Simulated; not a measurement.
## BaThO3 (Pm-3m): following an unstable mode

Which phase does BaThO3 (Pm-3m) fall into along its unstable mode, and how much energy does it gain?

Method: DFT PBEsol, scalar-relativistic, plane waves, PAW.

Report form: the programs' logs are mostly left out.

The database entry behind the starting cell is an old determination (1934), so it need not match the best structure at ambient conditions.

## 1. The starting structure

It takes space group Pm-3m (No. 221, cubic). The conventional cell has a = 4.480 Å, b = 4.480 Å, c = 4.480 Å, α = 90.00°, β = 90.00°, γ = 90.00°. Ba has 12 O at 3.17 Å nearest. Nearest to Th lie 6 O at 2.24 Å. Nearest to O lie 2 Th at 2.24 Å and 4 Ba at 3.17 Å. Farther neighbours and most contacts between anions are not listed.

## 2. The dispersion

Stability and thermal properties need the whole zone. Linear response on a 4×4×4 q mesh gives force constants as far as a supercell of that size would, and the tensors from the zone-centre run are typed in so that the long-range dipole term is interpolated apart.

input.yaml

```yaml
crystal:
  lattice:
    - [4.48, 0.0, 0.0]
    - [0.0, 4.48, 0.0]
    - [0.0, 0.0, 4.48]
  atoms:
    - { symbol: Ba, position: [0.0, 0.0, 0.0] }
    - { symbol: Th, position: [0.5, 0.5, 0.5] }
    - { symbol: O, position: [0.5, 0.5, 0.0] }
    - { symbol: O, position: [0.0, 0.5, 0.5] }
    - { symbol: O, position: [0.5, 0.0, 0.5] }
kpoints:
  mp_grid: { grid: [8, 8, 8] }
hamiltonian:
  xc: pbesol
scf:
  occupations: { method: fixed }
output:
  eigenvalues: true
phonons:
  method: dfpt
  qmesh: [4, 4, 4]
  temperatures: { t_max: 400, t_step: 50 }
  qpath:
    path:
      - [[0.0, 0.0, 0.0], [0.0, 0.5, 0.0], [0.5, 0.5, 0.0], [0.0, 0.0, 0.0], [0.5, 0.5, 0.5], [0.0, 0.5, 0.0]]
      - [[0.5, 0.5, 0.5], [0.5, 0.5, 0.0]]
    npoints: 10
  non_analytic_term:
    high_frequency_dielectric_tensor: [[4.4035, 0.0, 0.0], [0.0, 4.4035, 0.0], [0.0, 0.0, 4.4035]]
    born_effective_charges:
      - { species: Ba, tensor: [[2.7732, 0.0, 0.0], [0.0, 2.7732, 0.0], [0.0, 0.0, 2.7732]] }
      - { species: Th, tensor: [[5.0264, 0.0, 0.0], [0.0, 5.0264, 0.0], [0.0, 0.0, 5.0264]] }
      - { species: O, tensor: [[-1.5887, 0.0, 0.0], [0.0, -1.5887, 0.0], [0.0, 0.0, -4.6221]] }
      - { species: O, tensor: [[-4.6221, 0.0, 0.0], [0.0, -1.5887, 0.0], [0.0, 0.0, -1.5887]] }
      - { species: O, tensor: [[-1.5887, 0.0, 0.0], [0.0, -4.6221, 0.0], [0.0, 0.0, -1.5887]] }
    source: "zone-centre run at this cell"
```

Launch:

```
dft run input.yaml --threads 8 --pin off --max-ram 16384MiB --backend cpu --events-out ev --progress --plain --runs-dir out
```

Run time: 8.9 min. Hardware: 8 threads of Arm Neoverse V1, shared host; peak memory 3 GiB.

Numbers from this step:

* gap on the k-mesh: 2.905 eV
* volume per atom: 17.98 Å³
* sum-rule residual before enforcement: 3.23e-5 eV/Å²
* lowest frequency on the path: -208.3 cm⁻¹
* point group: m-3m
* highest frequency on the path or at a solved wavevector: 813.2 cm⁻¹
* highest optical mode at the zone centre (no LO-TO term): 536.6 cm⁻¹
* lowest optical zone-centre mode: -132.8 cm⁻¹
* lowest mode on the q mesh (acoustic modes at Γ apart): -208.3 cm⁻¹

Frequencies (cm⁻¹) solved at each irreducible wavevector; negative means imaginary. Frequencies by wavevector, by row:

```csv
q in reciprocal lattice units,star,mode 1,mode 2,mode 3,mode 4,mode 13,mode 14,mode 15
0 0 0,1,-132.8,-132.8,-132.8,-117.8,536.6,536.6,536.6
0 0 0.25,6,-116.1,-116.1,-93.1,-93.1,537.1,537.1,706.5
0 0 -0.5,3,-93.1,-93.1,-81.1,-81.1,537.5,537.5,720.5
0 0.25 0.25,12,-160.7,-122.7,-93.1,-68.5,537,537.4,736.3
0 0.25 -0.5,12,-171,-111.6,-95.8,-57,536.3,537.7,754.2
0 -0.5 -0.5,3,-198.2,-124.4,-124.4,35,534.3,538,778.1
0.25 0.25 0.25,8,-166.3,-154.3,-154.3,-57.2,535.7,535.7,761.4
0.25 0.25 -0.5,12,-178.7,-167.1,-154.6,-60,534.5,534.5,778.8
0.25 -0.5 -0.5,6,-203.3,-176.4,-176.4,-56.9,531.4,533,797.6
-0.5 -0.5 -0.5,1,-208.3,-208.3,-208.3,-57.3,528.5,528.5,813.2
```

Interpolated from a 4×4×4 q mesh, with the LO-TO term (at Γ the limit along the path; where Γ stands inside the path, tables give the limit on arrival). The phonon branches at the labelled points (cm⁻¹):

```csv
point,branch 1,branch 2,branch 3,branch 4,branch 12,branch 13,branch 14,branch 15
Γ,-133,-133,-118,-118,157,537,537,692
halfway,-116,-116,-93,-93,209,537,537,706
X,-93,-93,-81,-81,250,538,538,720
halfway,-171,-112,-96,-57,262,536,538,754
M,-198,-124,-124,35,277,534,538,778
halfway,-161,-123,-93,-68,236,537,537,736
Γ,-133,-133,-118,-118,157,537,537,692
halfway,-166,-154,-154,-57,241,536,536,761
R,-208,-208,-208,-57,243,528,528,813
halfway,-179,-167,-155,-60,257,534,534,779
X,-93,-93,-81,-81,250,538,538,720
jump to R,-208,-208,-208,-57,243,528,528,813
halfway,-203,-176,-176,-57,260,531,533,798
M,-198,-124,-124,35,277,534,538,778
```

Symmetry leaves 10 wavevectors to solve. The lowest mode among them, the acoustic zeros apart, lies at q = (-0.5, -0.5, -0.5) and is imaginary, 208.3i cm⁻¹, so the energy falls along it.

## 3. The mode frozen in, largest atomic shift 0 Å

The mode followed lies at q = (-0.5, -0.5, -0.5) with frequency 208.3i cm⁻¹ and is 3-fold degenerate, the softest among the wavevectors solved. At small amplitude the distorted cell has space group no. 74 by a symmetry search on the positions. The undistorted cell that holds it gives the zero of energy on the same k mesh.

System of this step: BaThO3. The structure is cubic, space group Pm-3m (No. 221). The conventional cell has a = 4.480 Å, b = 4.480 Å, c = 4.480 Å, α = 90.00°, β = 90.00°, γ = 90.00°. Ba has 12 O at 3.17 Å nearest. Th has 6 O at 2.24 Å nearest. Nearest to O lie 2 Th at 2.24 Å and 4 Ba at 3.17 Å. Farther neighbours and most contacts between anions are not listed.

input.yaml

```yaml
crystal:
  lattice:
    - [4.48, 4.48, 0.0]
    - [4.48, 0.0, 4.48]
    - [4.48, 0.0, -4.48]
  atoms:
    - { symbol: Ba, position: [0.0, 0.0, 0.0] }
    - { symbol: Ba, position: [0.0, 0.5, 0.5] }
    - { symbol: Th, position: [0.5, 0.25, 0.75] }
    - { symbol: Th, position: [0.5, 0.75, 0.25] }
    - { symbol: O, position: [0.5, 0.0, 0.0] }
    - { symbol: O, position: [0.5, 0.5, 0.5] }
    - { symbol: O, position: [0.5, 0.0, 0.5] }
    - { symbol: O, position: [0.5, 0.5, 0.0] }
    - { symbol: O, position: [0.0, 0.5, 0.0] }
    - { symbol: O, position: [0.0, 0.0, 0.5] }
kpoints:
  mp_grid: { grid: [6, 6, 6] }
hamiltonian:
  xc: pbesol
scf:
  occupations: { method: gaussian, width: 0.02 }
output:
  forces: true
  stress: true
  eigenvalues: true
```

It took 1.9 s on 8 threads; peak memory 0.75 GiB.

This step gave:

| Property | Result |
| --- | --- |
| pressure | 5.457 GPa |
| energy from the undistorted cell | 0 meV/atom |

At this level the gap is 2.90 eV on the k-mesh of the self-consistent run, which can miss the band edges.

## 4. The mode frozen in, largest atomic shift 0.6 Å

The atoms are moved along the unstable eigenvector, the largest shift by 0.6 Å, with the cell fixed.

input.yaml

```yaml
crystal:
  lattice:
    - [4.48, 4.48, 0.0]
    - [4.48, 0.0, 4.48]
    - [4.48, 0.0, -4.48]
  atoms:
    - { symbol: Ba, position: [0.0, 0.0, 0.0] }
    - { symbol: Ba, position: [0.0, 0.5, 0.5] }
    - { symbol: Th, position: [0.5, 0.25, 0.75] }
    - { symbol: Th, position: [0.5, 0.75, 0.25] }
    - { symbol: O, position: [0.5947018011, -0.0947018011, -0.0947018011] }
    - { symbol: O, position: [0.4052981989, 0.5947018011, 0.5947018011] }
    - { symbol: O, position: [0.5, 0.0473509005, 0.4526490995] }
    - { symbol: O, position: [0.5, 0.4526490995, 0.0473509005] }
    - { symbol: O, position: [0.0, 0.4526490995, 0.0473509005] }
    - { symbol: O, position: [0.0, 0.0473509005, 0.4526490995] }
kpoints:
  mp_grid: { grid: [6, 6, 6] }
hamiltonian:
  xc: pbesol
scf:
  occupations: { method: gaussian, width: 0.02 }
output:
  forces: true
  stress: true
  eigenvalues: true
```

Run time: 4.9 s. Hardware: 8 threads; peak memory 0.86 GiB; 37 s of CPU time.

This step gave:

| Property | Result |
| --- | --- |
| pressure | 0.7128 GPa |
| gap on the k-mesh | 3.417 eV |
| energy from the undistorted cell | -104.6 meV/atom |

The energy, extrapolated to zero smearing, is -104.64 meV/atom against the undistorted cell.

The run ends at a pressure of 0.71 GPa, with forces up to 0.43 eV/Å.

## 5. Energy along the mode, all amplitudes (two of the runs are shown above)

An imaginary frequency means negative curvature, so the energy should fall and then rise again as anharmonic terms take over.

This step gave:

```
depth at the lowest point sampled  : 104.6 meV/atom
largest atomic shift at that point : 0.6 Å
```

Energy from the parent against largest atomic shift:

```csv
largest atomic shift (Å),energy from the parent (meV/atom)
0.000,0
0.040,-0.815
0.080,-3.24
0.140,-9.76
0.220,-23.2
0.320,-45.5
0.450,-77.5
0.600,-105
```

Displacement at unit largest shift by atom:

```csv
atom,x (Å),y (Å),z (Å),size
Ba1,0.000,0.000,0.000,0.000
Ba2,0.000,0.000,0.000,0.000
Th3,0.000,0.000,0.000,0.000
Th4,0.000,0.000,0.000,0.000
O5,-0.707,0.707,0.000,1.000
O6,0.707,-0.707,0.000,1.000
O7,0.000,0.000,0.707,0.707
O8,0.000,0.000,-0.707,0.707
O9,0.000,0.000,-0.707,0.707
O10,0.000,0.000,0.707,0.707
```

The lowest of the steps tried is the last one, at 0.6 Å, 105 meV/atom below the parent; the bottom of the well need not coincide with a step.

## 6. Relaxing from the distorted cell

Starting from the lowest point found, the atoms and the shape of the cell are let go at fixed volume.

Edit input.yaml of step 4 so:

```diff
@@ -21,3 +21,3 @@
 scf:
-  occupations: { method: gaussian, width: 0.02 }
+  occupations: { method: fixed }
 output:
@@ -26 +26,10 @@
   eigenvalues: true
+  write_density: true
+  write_potential: true
+  elf: true
+  volumetric_format: npy
+relax:
+  adjacent_minimum: "off"
+  f_tol: 0.002
+  max_steps: 120
+  cell: { stress_tol: 0.03, fix: [volume] }
```

Run time: 42 s. Hardware: 8 threads; peak memory 0.94 GiB; 5.4 min of CPU time.

Step by step:

```csv
step,energy less that of the first step (eV),largest force component (eV/Å),pressure (GPa),volume (Å³)
1,0.0000,0.3110,0.71,179.83
2,-0.0644,0.4352,-0.50,179.83
3,-0.1076,0.2497,-0.88,179.83
4,-0.1371,0.0324,-0.53,179.83
5,-0.1379,0.0113,-0.61,179.83
6,-0.1380,0.0039,-0.65,179.83
7,-0.1380,0.0001,-0.64,179.83
8*,-0.1385,0.0002,-0.65,179.83
```

Relaxation steps marked * repeat the geometry before them on a plane-wave basis chosen anew for their cell, so energy and pressure can jump there.

The run keeps the 8 symmetry operations that it works with, so distortions that break them were not tested.

```csv
"conventional cell, symmetrised",before,after,change
a (Å),6.336,6.336,+0.0 %
b (Å),8.960,8.917,-0.5 %
c (Å),6.336,6.366,+0.5 %
volume (Å³/atom),17.98,17.98,+0.0 %
```

The atoms that moved most (Å, as changes of fractional coordinates times the final cell):

```csv
atom,dx,dy,dz,length
O8,0.000,0.000,-0.110,0.110
O7,0.000,0.000,0.110,0.110
O9,0.000,0.000,-0.110,0.110
O10,0.000,0.000,0.110,0.110
Ba2,-0.077,0.077,0.000,0.109
Ba1,0.077,-0.077,0.000,0.109
O6,0.038,-0.038,0.000,0.053
O5,-0.038,0.038,0.000,0.053
```

Final coordinates:

```cif
data_structure
_symmetry_space_group_name_H-M 'P 1'
_symmetry_Int_Tables_number 1
_cell_length_a 6.3361
_cell_length_b 6.3282
_cell_length_c 6.3282
_cell_angle_alpha 89.589
_cell_angle_beta 59.959
_cell_angle_gamma 59.959
_cell_volume 179.83
loop_
_atom_site_label
_atom_site_type_symbol
_atom_site_fract_x
_atom_site_fract_y
_atom_site_fract_z
_atom_site_occupancy
Ba1 Ba 0.98295 0.01705 0.01705 1
Ba2 Ba 0.01705 0.48295 0.48295 1
Th3 Th 0.50000 0.25000 0.75000 1
Th4 Th 0.50000 0.75000 0.25000 1
O5 O 0.60305 0.89695 0.89695 1
O6 O 0.39695 0.60305 0.60305 1
O7 O 0.50000 0.05964 0.44036 1
O8 O 0.50000 0.44036 0.05964 1
O9 O 0.00000 0.44036 0.05964 1
O10 O 0.00000 0.05964 0.44036 1
```

Numbers from this step:

| Property | Result |
| --- | --- |
| pressure | -0.6473 GPa |
| gap on the k-mesh | 3.572 eV |

Valence density in the bc plane of the conventional cell at fractional x = 0.000, with atoms of Ba and Th and O within 0.2 Å of it. It is the smooth field of the valence electrons, not physical close to the nuclei.

Ten steps, logarithmic in the rise over the least value, from '_' (0.0 e/Å³) to '@' (6.5 e/Å³), each cell a mean:
```
____::==**++==++**==::______..--++**++****++--..__
____..==++******++==..________::==++****++==::____
__....::==++**++==::....______..::--====--::..____
........::------::........______..::----::..____..
::::..................::::::....::==++++==::....::
++==--..________....--==++++==--==##%%%%**==--==++
****++--..........--++********==++%%@@@@%%++==****
++****==----==----==****++****++++##@@@@##++++****
++****++++**##**++++****++++**++====**++====++**++
******==**@@@@%%**==**********++--::::::::--++****
****====**@@@@@@**====******++--............--++**
==--::--==######==::::--====--::..________..::--==
........::======::........::....................::
______..::------::..______......::--====--::......
______::==++++++==::________..::==++****++==::..__
____..==++******++--..______..--++**++++**++--..__
____::==**++==****==::______..--****====****--..__
```
Columns run along b (8.9 Å), rows up along c (6.4 Å), edges of the conventional cell, whose origin can differ from the input's. Atoms in or near the plane, at fractional coordinates: Ba at (0.75, 0.02), Ba at (0.25, 0.98), Th at (0.00, 0.50), Th at (0.50, 0.50), O at (0.25, 0.40), O at (0.75, 0.60).

ELF in the bc plane of the conventional cell at fractional x = 0.000, with atoms of Ba and Th and O within 0.2 Å of it. It is the smooth field of the valence electrons, not physical close to the nuclei.

Values, 9 rows by 16 columns, each cell a mean:
```
0.02 0.20 0.75 0.52 0.39 0.79 0.36 0.03 0.02 0.22 0.77 0.69 0.60 0.82 0.40 0.03
0.05 0.06 0.28 0.69 0.75 0.42 0.08 0.05 0.04 0.04 0.19 0.37 0.39 0.26 0.06 0.03
0.27 0.13 0.04 0.07 0.09 0.04 0.09 0.23 0.30 0.15 0.36 0.68 0.69 0.50 0.14 0.27
0.65 0.67 0.18 0.24 0.30 0.13 0.54 0.70 0.66 0.58 0.47 0.71 0.63 0.62 0.45 0.70
0.17 0.66 0.38 0.72 0.75 0.45 0.60 0.33 0.17 0.69 0.34 0.65 0.72 0.37 0.63 0.34
0.74 0.50 0.48 0.72 0.64 0.64 0.38 0.73 0.71 0.55 0.13 0.14 0.18 0.08 0.42 0.70
0.16 0.08 0.27 0.53 0.56 0.38 0.09 0.14 0.15 0.08 0.05 0.16 0.19 0.07 0.06 0.13
0.03 0.06 0.32 0.52 0.53 0.40 0.11 0.03 0.05 0.07 0.42 0.79 0.81 0.57 0.12 0.05
0.02 0.28 0.82 0.56 0.42 0.83 0.47 0.03 0.02 0.25 0.79 0.40 0.23 0.79 0.44 0.04
```
Columns run along b (8.9 Å), rows up along c (6.4 Å), edges of the conventional cell, whose origin can differ from the input's. Atoms in or near the plane, at fractional coordinates: Ba at (0.75, 0.02), Ba at (0.25, 0.98), Th at (0.00, 0.50), Th at (0.50, 0.50), O at (0.25, 0.40), O at (0.75, 0.60).

Electrostatic potential energy in the bc plane of the conventional cell at fractional x = 0.000, with atoms of Ba and Th and O within 0.2 Å of it. With pseudopotentials it is smooth inside the atoms' cores, unlike the true potential.

Ten even steps from '0' (-69 eV) to '9' (13 eV), each cell a mean:
```
9997544457999998754457899
9998654568999999865568999
9999876789999999988889999
9999998999999999999999999
9999999999999999999999999
6789999999876789975579987
2478999998632258963369852
0048999998400026975579620
0048986898300016999998610
0158853588510037999999730
4589853589754578999999864
8899976799988899999999988
9999999999999999999999999
9999999999999999988889999
9999877789999999865568999
9998655568999998654457899
9997544457999998644446899
```
Columns run along b (8.9 Å; values clipped at the 3rd and 97th percentile), rows up along c (6.4 Å), edges of the conventional cell, whose origin can differ from the input's. Atoms in or near the plane, at fractional coordinates: Ba at (0.75, 0.02), Ba at (0.25, 0.98), Th at (0.00, 0.50), Th at (0.50, 0.50), O at (0.25, 0.40), O at (0.75, 0.60).

The distorted start has space group Imma; the relaxation ends in Imma.

## 7. The new phase in its own primitive cell

The relaxed structure is symmetrised, reduced to its primitive cell and relaxed tightly, as its phonons need.

input.yaml

```yaml
crystal:
  lattice:
    - [-3.1680427086, 4.4586208449, 3.1828229178]
    - [3.1680427086, -4.4586208449, 3.1828229178]
    - [3.1680427086, 4.4586208449, -3.1828229178]
  atoms:
    - { symbol: Ba, position: [0.7670523262, 0.0170523262, 0.75] }
    - { symbol: Ba, position: [0.2329476738, 0.9829476738, 0.25] }
    - { symbol: Th, position: [0.5, 0.5, 0.0] }
    - { symbol: Th, position: [0.0, 0.5, 0.5] }
    - { symbol: O, position: [0.6469514887, 0.3969514887, 0.25] }
    - { symbol: O, position: [0.3530485113, 0.6030485113, 0.75] }
    - { symbol: O, position: [0.1903586659, 0.5, 0.1903586659] }
    - { symbol: O, position: [0.8096413341, 0.5, 0.8096413341] }
    - { symbol: O, position: [0.8096413341, 0.0, 0.3096413341] }
    - { symbol: O, position: [0.1903586659, 0.0, 0.6903586659] }
kpoints:
  mp_grid: { grid: [6, 6, 6] }
hamiltonian:
  xc: pbesol
scf:
  occupations: { method: fixed }
output:
  forces: true
  stress: true
  eigenvalues: true
relax:
  adjacent_minimum: "off"
  f_tol: 0.001
  max_steps: 60
  cell: { stress_tol: 0.01, fix: [volume] }
```

It took 29 s on 8 threads; peak memory 0.89 GiB; 3.8 min of CPU time.

Little changed from the start: no atom moved by 0.005 Å and no cell edge by 0.1 %.

This step gave:

```
pressure           : -0.6510 GPa
direct gap on mesh : 3.572 eV
```

The largest force component left is 0.040 meV/Å. The volume is held at 17.98 Å³/atom, so a pressure of -0.65 GPa remains at this level.

[end of part 1 of 2]

[Logs are printed without paths, hosts, clocks, repeated set-up lines and the standing remarks that a program may print on its own settings, such as how far it seeks lower states.]

[Hosts, paths, dates, database ids (printed as entryN), source tags and the programs' standing remarks are cut or masked in the printed files.]
